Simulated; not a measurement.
# BAs: band edges against volume, part 2 of 4

Aim: follow the gap, extrema and masses of BAs with volume. The cell was relaxed beforehand at this level; its volume lies 2.0 % over that of the starting entry.

DFT PBE, scalar-relativistic, plane waves, PAW.

So far. Step 3 (Another volume, V/V0 1.06): At this level the gap is 1.26 eV on the k-mesh of the self-consistent run, which can miss the band edges. Step 4 (Bands over the whole zone, band mesh 16×16×16, V/V0 …): The path shows an indirect gap of 1.27 eV (valence top at Γ, conduction bottom between Γ and X). The least direct gap is 3.19 eV.

### Step 5. Curvature at the band edges, V/V0 1.06

The curvature is taken from levels at small steps around each extremum, in 13 directions and at two step lengths.

File input.yaml:

```yaml
crystal:
  lattice:
    - [0.0, 2.4518061571, 2.4518061571]
    - [2.4518061571, 0.0, 2.4518061571]
    - [2.4518061571, 2.4518061571, 0.0]
  atoms:
    - { symbol: B, position: [0.0, 0.0, 0.0] }
    - { symbol: As, position: [0.75, 0.75, 0.75] }
kpoints:
  mp_grid: { grid: [10, 10, 10] }
hamiltonian:
  xc: pbe
scf:
  occupations: { method: gaussian, width: 0.01 }
  n_extra_bands: 8
output:
  eigenvalues: true
  eigenstates:
    kpoints:
      - [0.0, 0.395580592, 0.395580592]
      - [0.0, 0.398702328, 0.398702328]
      - [0.003121737, 0.395580592, 0.398702328]
      - [0.003121737, 0.398702328, 0.395580592]
      - [0.002207401, 0.397787993, 0.399995394]
      - [-0.002207401, 0.397787993, 0.395580592]
      - [0.002207401, 0.399995394, 0.397787993]
      - [-0.002207401, 0.395580592, 0.397787993]
      [... 151 more points cut here ...]
checkpoint:
  read: start.run
  write: ck
  compress: false
  write_wavefunctions: false
  write_every: 100000
```

Started as:

```sh
> dft run input.yaml --threads 4 --pin off --max-ram 8192MiB --backend cpu --events-out ev --progress --plain --runs-dir out
```

Numbers of over 12 decimals in the logs are rounded to 6 here.

What it wrote:

```text
[...]
Crystal: 2 atoms, lattice volume = 29.477 Å³
Basis set: ecut = 420 eV, 561 PW (Γ)
Bands: 17, of which v1, the nominal top of the filled ones, is band 9 counted from 1 (8 counted from 0)
Symmetry: 24 space group operations
[...]
k-points: 47 of 1000 (time reversal used)
[...]
SCF iter   6: F=-5012.067838 eV  HF=-5012.067838 eV  |F-HF|=1.82e-12  |Δ(HF+E_count)|=  2.73e-12  Δρ=9.55e-10  dr2=1.30e-16  ethr=1.00e-12  ⟨swp⟩=1.0  Hψ=1786  notcnv=0
SCF 1 converged in 6 iterations: F = -5012.067838 eV  dr2 = 1.30e-16
[...]
SCF converged after 6 iterations
Free energy (F): -5012.067838 eV
[...]
Internal energy: -5012.067838 eV  (E = F + TS)
E sigma→0 (E₀):  -5012.067838 eV
Fermi energy:    10.545074 eV
[...]
--- Band table (eV; the first three rows and the last of 47) ---
  k-point 0: bands = [... 5 lower, -4.7972, 9.9152, 9.9152, 9.9152, 13.1017, 13.1017, 13.1017, 13.6176, ... 4 higher]
  k-point 1: bands = [... 5 lower, -4.6447, 8.5583, 9.6408, 9.6408, 13.0446, 13.4660, 13.4660, 14.7098, ... 4 higher]
  k-point 2: bands = [... 5 lower, -4.1962, 6.3199, 9.1107, 9.1107, 12.7324, 14.1419, 14.1419, 16.4692, ... 4 higher]
  k-point 46: bands = [... 5 lower, -0.9031, 2.1653, 5.0101, 5.2520, 14.3905, 14.5481, 17.2861, 17.4893, ... 4 higher]
```

Wall time 1.5 s (4 threads of Arm Neoverse V2, shared host); peak memory 0.3 GiB.

This step gave:

- gap: 1.259 eV
- least direct gap at the extrema: 3.187 eV

Principal masses from central differences at 0.008 and 0.03 1/Å; none where several bands meet, where no mass tensor could be fitted or where the gap at the point is too small for a parabola. Band extrema:

```csv
band,point,k1,k2,k3,valleys in the zone,degeneracy,E - E_VBM (eV),direct gap there (eV),m1 (m_e),m2 (m_e),m3 (m_e),DOS mass of one valley (m_e),conductivity mass (m_e),non-parabolicity (1/eV)
conduction,Γ-X 0.79,0,0.3956,0.3956,6,1,1.259,4.787,0.219,0.219,1.09,0.374,0.298,-
conduction,L,0,0,-0.5,4,1,2.247,3.935,0.171,0.171,2.75,0.431,0.248,-
valence,Γ,0,0,0,1,3,0,3.187,-,-,-,-,-,-
```

Cartesian directions of the cell. Directional masses, by row:

```csv
band,point,branch from the edge,offset from the edge (eV),m along 100 (m_e),m along 010 (m_e),m along 001 (m_e),m along 110 (m_e),m along 101 (m_e),m along 011 (m_e),m along 111 (m_e)
conduction,Γ-X 0.79,1,0,1.1,0.219,0.219,0.364,0.364,0.219,0.298
conduction,L,1,0,0.248,0.248,0.248,0.455,0.171,0.171,0.191
valence,Γ,1,0,0.248,0.248,0.248,1.89,1.89,1.89,0.589
valence,Γ,2,0,0.248,0.248,0.248,0.248,0.248,0.248,0.589
valence,Γ,3,0,0.187,0.187,0.187,0.113,0.113,0.113,0.1
```

Band alignment, in eV, zero at the valence-band maximum:

```csv
,energy (eV)
conduction Γ-X 0.79,1.26
conduction L,2.25
valence Γ,0.00
valence Γ,0.00
valence Γ,0.00
```

At V/V0 = 1.06 the gap is 1.26 eV, from Γ to Γ–X at 0.79.

### Step 6. Another volume, V/V0 1.03

The next volume of the series.

The cell differs from the one that the last finished run ended in (a 3.467 → 3.434 Å, b 3.467 → 3.434 Å, c 3.467 → 3.434 Å).

File input.yaml:

```yaml
crystal:
  lattice:
    - [0.0, 2.4284542034, 2.4284542034]
    - [2.4284542034, 0.0, 2.4284542034]
    - [2.4284542034, 2.4284542034, 0.0]
  atoms:
    - { symbol: B, position: [0.0, 0.0, 0.0] }
    - { symbol: As, position: [0.75, 0.75, 0.75] }
kpoints:
  mp_grid: { grid: [10, 10, 10] }
hamiltonian:
  xc: pbe
scf:
  occupations: { method: gaussian, width: 0.02 }
output:
  forces: true
  stress: true
  eigenvalues: true
  write_density: true
  write_potential: true
  elf: true
  volumetric_format: npy
```

What it wrote:

```text
[...]
Crystal: 2 atoms, lattice volume = 28.643 Å³
Basis set: ecut = 420 eV, 537 PW (Γ), exchange–correlation on 48×48×48 points (8 copies of the dense FFT grid, shifted against one another)
Bands: 13, of which v1, the nominal top of the filled ones, is band 9 counted from 1 (8 counted from 0)
Symmetry: 24 space group operations
[...]
k-points: 47 of 1000 (time reversal used)
[...]
--- Band table (eV; the first three rows and the last of 47) ---
  k-point 0: bands = [... 5 lower, -4.6112, 10.3483, 10.3483, 10.3483, 13.5685, 13.5685, 13.5685, 14.3997]
  k-point 1: bands = [... 5 lower, -4.4544, 8.9796, 10.0643, 10.0643, 13.5942, 13.9448, 13.9448, 15.4037]
  k-point 2: bands = [... 5 lower, -3.9929, 6.6963, 9.5183, 9.5183, 13.3089, 14.6362, 14.6362, 17.1276]
  k-point 46: bands = [... 5 lower, -0.5625, 2.4691, 5.2832, 5.5296, 14.8485, 15.0676, 17.8857, 18.0554]
[key lines of the parts left out:]
SCF converged after 6 iterations
Free energy (F): -5012.095233 eV
Fermi energy:    10.964717 eV
P = ⅓ Tr σ = -3.6536 GPa (-36.536 kbar)
```

Elapsed: 0.6 s, on 4 threads; peak memory 0.31 GiB; 1.9 s of CPU time.

The run ends at a pressure of -3.65 GPa.

### Step 7. Band mesh and path, band mesh 18×18×18, V/V0 1.03

input.yaml, the sections that differ from step 6:

```yaml
kpoints:
  mp_grid: { grid: [10, 10, 10] }
  band_path:
    path:
      - [[0.0, 0.0, 0.0], [-0.5, -0.5, 0.0], [-0.375, -0.375, 0.25]]
      - [[-0.375, 0.0, 0.375], [0.0, 0.0, 0.0], [0.0, 0.0, 0.5], [-0.5, -0.25, 0.25], [-0.5, -0.5, 0.0]]
    npoints: 8
scf:
  occupations: { method: gaussian, width: 0.01 }
  n_extra_bands: 8
output:
  eigenvalues: true
  boltztrap: { nscf_kmesh: [18, 18, 18] }
checkpoint:
  read: start.run
  write: ck
  compress: false
  write_wavefunctions: false
  write_every: 100000
# crystal, hamiltonian: as in step 6
```

What it wrote:

```text
[...]
Crystal: 2 atoms, lattice volume = 28.643 Å³
Basis set: ecut = 420 eV, 537 PW (Γ)
Bands: 17, of which v1, the nominal top of the filled ones, is band 9 counted from 1 (8 counted from 0)
Symmetry: 24 space group operations
[...]
k-points: 47 of 1000 (time reversal used)
[...]
--- Band table (eV; the first three rows and the last of 47) ---
  k-point 0: bands = [... 5 lower, -4.6111, 10.3483, 10.3483, 10.3483, 13.5685, 13.5685, 13.5685, 14.3997, ... 4 higher]
  k-point 1: bands = [... 5 lower, -4.4544, 8.9796, 10.0642, 10.0642, 13.5942, 13.9448, 13.9448, 15.4036, ... 4 higher]
  k-point 2: bands = [... 5 lower, -3.9929, 6.6963, 9.5183, 9.5183, 13.3089, 14.6362, 14.6362, 17.1275, ... 4 higher]
  k-point 46: bands = [... 5 lower, -0.5625, 2.4690, 5.2832, 5.5296, 14.8485, 15.0676, 17.8857, 18.0554, ... 4 higher]
[key lines of the parts left out:]
SCF converged after 6 iterations
Free energy (F): -5012.095233 eV
Fermi energy:    10.964784 eV
```

The job ended after 1.8 s (4 threads; peak memory 0.3 GiB).

### Step 8. Effective masses, V/V0 1.03

input.yaml, the sections that differ from step 7:

```yaml
kpoints:
  mp_grid: { grid: [10, 10, 10] }
output:
  eigenvalues: true
  eigenstates:
    kpoints:
      - [0.0, 0.396696363, 0.396696363]
      - [0.0, 0.399788366, 0.399788366]
      - [0.003092004, 0.396696363, 0.399788366]
      - [0.003092004, 0.399788366, 0.396696363]
      - [0.002186377, 0.398882739, 0.401069116]
      - [-0.002186377, 0.398882739, 0.396696363]
      - [0.002186377, 0.401069116, 0.398882739]
      - [-0.002186377, 0.396696363, 0.398882739]
      [... 98 more points cut here ...]
# crystal, hamiltonian, scf, checkpoint: as in step 7
```

What it wrote:

```text
[...]
Crystal: 2 atoms, lattice volume = 28.643 Å³
Basis set: ecut = 420 eV, 537 PW (Γ)
Bands: 17, of which v1, the nominal top of the filled ones, is band 9 counted from 1 (8 counted from 0)
Symmetry: 24 space group operations
[...]
k-points: 47 of 1000 (time reversal used)
[...]
--- Band table (eV; the first three rows and the last of 47) ---
  k-point 0: bands = [... 5 lower, -4.6111, 10.3483, 10.3483, 10.3483, 13.5685, 13.5685, 13.5685, 14.3997, ... 4 higher]
  k-point 1: bands = [... 5 lower, -4.4544, 8.9796, 10.0642, 10.0642, 13.5942, 13.9448, 13.9448, 15.4036, ... 4 higher]
  k-point 2: bands = [... 5 lower, -3.9929, 6.6963, 9.5183, 9.5183, 13.3089, 14.6362, 14.6362, 17.1275, ... 4 higher]
  k-point 46: bands = [... 5 lower, -0.5625, 2.4690, 5.2832, 5.5296, 14.8485, 15.0676, 17.8857, 18.0554, ... 4 higher]
[key lines of the parts left out:]
SCF converged after 6 iterations
Free energy (F): -5012.095233 eV
Fermi energy:    10.964784 eV
```

Elapsed: 1.3 s, on 4 threads; peak memory 0.3 GiB; 4.4 s of CPU time.

At V/V0 = 1.03 the gap is 1.23 eV, from Γ to Γ–X at 0.79, against 1.26 eV (Γ to Γ–X at 0.79) at 1.06.

### Step 9. Another volume, V/V0 0.97

The next volume of the series.

The cell differs from the one that the last finished run ended in (a 3.434 → 3.366 Å, b 3.434 → 3.366 Å, c 3.434 → 3.366 Å).

File input.yaml:

```yaml
crystal:
  lattice:
    - [0.0, 2.3803532985, 2.3803532985]
    - [2.3803532985, 0.0, 2.3803532985]
    - [2.3803532985, 2.3803532985, 0.0]
  atoms:
    - { symbol: B, position: [0.0, 0.0, 0.0] }
    - { symbol: As, position: [0.75, 0.75, 0.75] }
kpoints:
  mp_grid: { grid: [10, 10, 10] }
hamiltonian:
  xc: pbe
scf:
  occupations: { method: gaussian, width: 0.02 }
output:
  forces: true
  stress: true
  eigenvalues: true
```

What it wrote:

```text
[...]
Crystal: 2 atoms, lattice volume = 26.975 Å³
Basis set: ecut = 420 eV, 531 PW (Γ), exchange–correlation on 48×48×48 points (8 copies of the dense FFT grid, shifted against one another)
Bands: 13, of which v1, the nominal top of the filled ones, is band 9 counted from 1 (8 counted from 0)
Symmetry: 24 space group operations
[...]
k-points: 47 of 1000 (time reversal used)
[...]
--- Band table (eV; the first three rows and the last of 47) ---
  k-point 0: bands = [... 5 lower, -4.2071, 11.2902, 11.2902, 11.2902, 14.5841, 14.5841, 14.5841, 16.0943]
  k-point 1: bands = [... 5 lower, -4.0413, 9.8893, 10.9855, 10.9855, 14.7501, 14.9860, 14.9860, 16.9492]
  k-point 2: bands = [... 5 lower, -3.5520, 7.5097, 10.4058, 10.4058, 14.5489, 15.7103, 15.7103, 18.5580]
  k-point 46: bands = [... 5 lower, 0.1760, 3.1320, 5.8778, 6.1334, 15.8326, 16.1879, 19.1837, 19.2872]
[key lines of the parts left out:]
SCF converged after 6 iterations
Free energy (F): -5012.094185 eV
Fermi energy:    11.876974 eV
P = ⅓ Tr σ = 4.2627 GPa (42.627 kbar)
```

Elapsed: 0.51 s, on 4 threads; peak memory 0.29 GiB; 1.5 s of CPU time.

The run ends at a pressure of 4.26 GPa.

### Step 10. Band mesh and path, band mesh 18×18×18, V/V0 0.97

input.yaml, the sections that differ from step 9:

```yaml
kpoints:
  mp_grid: { grid: [10, 10, 10] }
  band_path:
    path:
      - [[0.0, 0.0, 0.0], [-0.5, -0.5, 0.0], [-0.375, -0.375, 0.25]]
      - [[-0.375, 0.0, 0.375], [0.0, 0.0, 0.0], [0.0, 0.0, 0.5], [-0.5, -0.25, 0.25], [-0.5, -0.5, 0.0]]
    npoints: 8
scf:
  occupations: { method: gaussian, width: 0.01 }
  n_extra_bands: 8
output:
  eigenvalues: true
  boltztrap: { nscf_kmesh: [18, 18, 18] }
checkpoint:
  read: start.run
  write: ck
  compress: false
  write_wavefunctions: false
  write_every: 100000
# crystal, hamiltonian: as in step 9
```

What it wrote:

```text
[...]
Crystal: 2 atoms, lattice volume = 26.975 Å³
Basis set: ecut = 420 eV, 531 PW (Γ)
Bands: 17, of which v1, the nominal top of the filled ones, is band 9 counted from 1 (8 counted from 0)
Symmetry: 24 space group operations
[...]
k-points: 47 of 1000 (time reversal used)
[...]
--- Band table (eV; the first three rows and the last of 47) ---
  k-point 0: bands = [... 5 lower, -4.2071, 11.2902, 11.2902, 11.2902, 14.5842, 14.5842, 14.5842, 16.0943, ... 4 higher]
  k-point 1: bands = [... 5 lower, -4.0413, 9.8893, 10.9855, 10.9855, 14.7501, 14.9861, 14.9861, 16.9492, ... 4 higher]
  k-point 2: bands = [... 5 lower, -3.5520, 7.5097, 10.4058, 10.4058, 14.5490, 15.7103, 15.7103, 18.5580, ... 4 higher]
  k-point 46: bands = [... 5 lower, 0.1760, 3.1319, 5.8778, 6.1334, 15.8326, 16.1879, 19.1837, 19.2872, ... 4 higher]
[key lines of the parts left out:]
SCF converged after 2 iterations
Free energy (F): -5012.094184 eV
Fermi energy:    11.877068 eV
```

Elapsed: 1.7 s, on 4 threads; peak memory 0.29 GiB; 6.1 s of CPU time.

### Step 11. Curvature at the band edges, V/V0 0.97

input.yaml, the sections that differ from step 10:

```yaml
kpoints:
  mp_grid: { grid: [10, 10, 10] }
output:
  eigenvalues: true
  eigenstates:
    kpoints:
      - [0.0, 0.399331066, 0.399331066]
      - [0.0, 0.402361826, 0.402361826]
      - [0.00303076, 0.399331066, 0.402361826]
      - [0.00303076, 0.402361826, 0.399331066]
      - [0.002143071, 0.401474137, 0.403617208]
      - [-0.002143071, 0.401474137, 0.399331066]
      - [0.002143071, 0.403617208, 0.401474137]
      - [-0.002143071, 0.399331066, 0.401474137]
      [... 98 more points cut here ...]
# crystal, hamiltonian, scf, checkpoint: as in step 10
```

What it wrote:

```text
[...]
Crystal: 2 atoms, lattice volume = 26.975 Å³
Basis set: ecut = 420 eV, 531 PW (Γ)
Bands: 17, of which v1, the nominal top of the filled ones, is band 9 counted from 1 (8 counted from 0)
Symmetry: 24 space group operations
[...]
k-points: 47 of 1000 (time reversal used)
[...]
--- Band table (eV; the first three rows and the last of 47) ---
  k-point 0: bands = [... 5 lower, -4.2071, 11.2902, 11.2902, 11.2902, 14.5842, 14.5842, 14.5842, 16.0943, ... 4 higher]
  k-point 1: bands = [... 5 lower, -4.0413, 9.8893, 10.9855, 10.9855, 14.7501, 14.9861, 14.9861, 16.9492, ... 4 higher]
  k-point 2: bands = [... 5 lower, -3.5520, 7.5097, 10.4058, 10.4058, 14.5490, 15.7103, 15.7103, 18.5580, ... 4 higher]
  k-point 46: bands = [... 5 lower, 0.1760, 3.1319, 5.8778, 6.1334, 15.8326, 16.1879, 19.1837, 19.2872, ... 4 higher]
[key lines of the parts left out:]
SCF converged after 2 iterations
Free energy (F): -5012.094184 eV
Fermi energy:    11.877068 eV
```

Elapsed: 1.1 s, on 4 threads; peak memory 0.29 GiB.

Principal masses from central differences at 0.008 and 0.03 1/Å; none where several bands meet, where no mass tensor could be fitted or where the gap at the point is too small for a parabola. Band extrema:

```csv
band,point,k1,k2,k3,valleys in the zone,degeneracy,E - E_VBM (eV),direct gap there (eV),m1 (m_e),m2 (m_e),m3 (m_e),DOS mass of one valley (m_e),conductivity mass (m_e),non-parabolicity (1/eV)
conduction,Γ-X 0.80,0,0.3993,0.3993,6,1,1.174,5.061,0.214,0.214,1.1,0.37,0.293,-
valence,Γ,0,0,0,1,3,0,3.294,-,-,-,-,-,-
```

At V/V0 = 0.97 the gap is 1.17 eV, from Γ to Γ–X at 0.80, against 1.23 eV (Γ to Γ–X at 0.79) at 1.03.

### Step 12. Another volume, V/V0 0.94

The next volume of the series.

The cell differs from the one that the last finished run ended in (a 3.366 → 3.331 Å, b 3.366 → 3.331 Å, c 3.366 → 3.331 Å).

File input.yaml:

```yaml
crystal:
  lattice:
    - [0.0, 2.3555561484, 2.3555561484]
    - [2.3555561484, 0.0, 2.3555561484]
    - [2.3555561484, 2.3555561484, 0.0]
  atoms:
    - { symbol: B, position: [0.0, 0.0, 0.0] }
    - { symbol: As, position: [0.75, 0.75, 0.75] }
kpoints:
  mp_grid: { grid: [10, 10, 10] }
hamiltonian:
  xc: pbe
scf:
  occupations: { method: gaussian, width: 0.02 }
output:
  forces: true
  stress: true
  eigenvalues: true
```

What it wrote:

```text
[...]
Crystal: 2 atoms, lattice volume = 26.140 Å³
Basis set: ecut = 420 eV, 531 PW (Γ), exchange–correlation on 48×48×48 points (8 copies of the dense FFT grid, shifted against one another)
Bands: 13, of which v1, the nominal top of the filled ones, is band 9 counted from 1 (8 counted from 0)
Symmetry: 24 space group operations
[...]
k-points: 47 of 1000 (time reversal used)
[...]
--- Band table (eV; the first three rows and the last of 47) ---
  k-point 0: bands = [... 5 lower, -3.9870, 11.8037, 11.8037, 11.8037, 15.1383, 15.1383, 15.1383, 17.0127]
  k-point 1: bands = [... 5 lower, -3.8163, 10.3822, 11.4878, 11.4878, 15.3647, 15.5540, 15.5540, 17.8026]
  k-point 2: bands = [... 5 lower, -3.3123, 7.9506, 10.8899, 10.8899, 15.2175, 16.2951, 16.2951, 19.3333]
  k-point 46: bands = [... 5 lower, 0.5773, 3.4947, 6.2024, 6.4626, 16.3634, 16.7934, 19.8873, 19.9592]
[key lines of the parts left out:]
SCF converged after 6 iterations
Free energy (F): -5012.059377 eV
Fermi energy:    12.374122 eV
P = ⅓ Tr σ = 9.2347 GPa (92.347 kbar)
```

Run time: 0.46 s. Hardware: 4 threads; peak memory 0.29 GiB; 1.4 s of CPU time.

The run ends at a pressure of 9.23 GPa.

[end of part 2 of 4]

[Launcher and loader lines and one remark on files are left out of these logs.]

[Logs are printed without paths, hosts, clocks, repeated set-up lines and the standing remarks that a program may print on its own settings, such as how far it seeks lower states.]

[Hosts, paths, dates, database ids (printed as entryN), source tags and the programs' standing remarks are cut or masked in the printed files.]
